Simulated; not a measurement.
Planning a run of the program on GaSe (P6_3/mmc). The input:

```yaml
crystal:
  lattice:
    - [3.742, 0.0, 0.0]
    - [-1.871, 3.240667061, 0.0]
    - [0.0, 0.0, 15.919]
  atoms:
    - { symbol: Ga, position: [0.3333333333, 0.6666666667, 0.1733547625] }
    - { symbol: Ga, position: [0.6666666667, 0.3333333333, 0.6733547625] }
    - { symbol: Ga, position: [0.3333333333, 0.6666666667, 0.3266452375] }
    - { symbol: Ga, position: [0.6666666667, 0.3333333333, 0.8266452375] }
    - { symbol: Se, position: [0.3333333333, 0.6666666667, 0.5987468673] }
    - { symbol: Se, position: [0.6666666667, 0.3333333333, 0.0987468673] }
    - { symbol: Se, position: [0.3333333333, 0.6666666667, 0.9012531327] }
    - { symbol: Se, position: [0.6666666667, 0.3333333333, 0.4012531327] }
kpoints:
  mp_grid: { grid: [6, 6, 2] }
hamiltonian:
  xc: pbe
  pseudopotentials: { kind: paw, source: dft }
scf:
  occupations: { method: fixed }
gw:
  n_empty_bands: 1569
  ecut_chi: 234.0
  qp_bands: [v2, c2]
  qp_kpoints: band_edges
  screening: { model: contour_deformation }
```

The database entry behind the starting cell differs from later determinations by our own check (a about 0.4 % short), so it need not match the best structure at ambient conditions.

```sh
dft run input.yaml --threads 3 --pin off --max-ram 64512MiB --backend cuda --events-out ev --progress --plain --runs-dir out --devices 1 --max-vram 24GiB  # rebuilt from the run's record
```

Question: How long will it take on 1 × NVIDIA H100 80GB HBM3 (shared by 3 runs) with 3 threads of AMD EPYC 7R13 (Zen 3), shared host, and how much memory?

It took 3.5 min; on shared hardware allow 1.7 min to 7 min. Peak host memory was 13 GiB. The sizes that set the cost: 14315 plane waves a state, 14 irreducible k points, 1643 bands summed, 1587 plane waves in the screening and 10 SCF cycles.

The screening grows as filled bands × empty bands × pairs of k points, times the square of the screening basis for the matrix.

[Paths, hosts, dates, memory and timing lines, banners, echoed tables and standing remarks are left out of the program output.]

[Logs are printed without paths, hosts, clocks, repeated set-up lines and the standing remarks that a program may print on its own settings, such as how far it seeks lower states.]

[Runs of the session that timed out or met a known fault of the program may be left out.]

[Cells called generated may have been cut or substituted from an entry of the Crystallography Open Database or the Materials Project.]

[Hosts, paths, dates, database ids (printed as entryN), source tags and the programs' standing remarks are cut or masked in the printed files.]
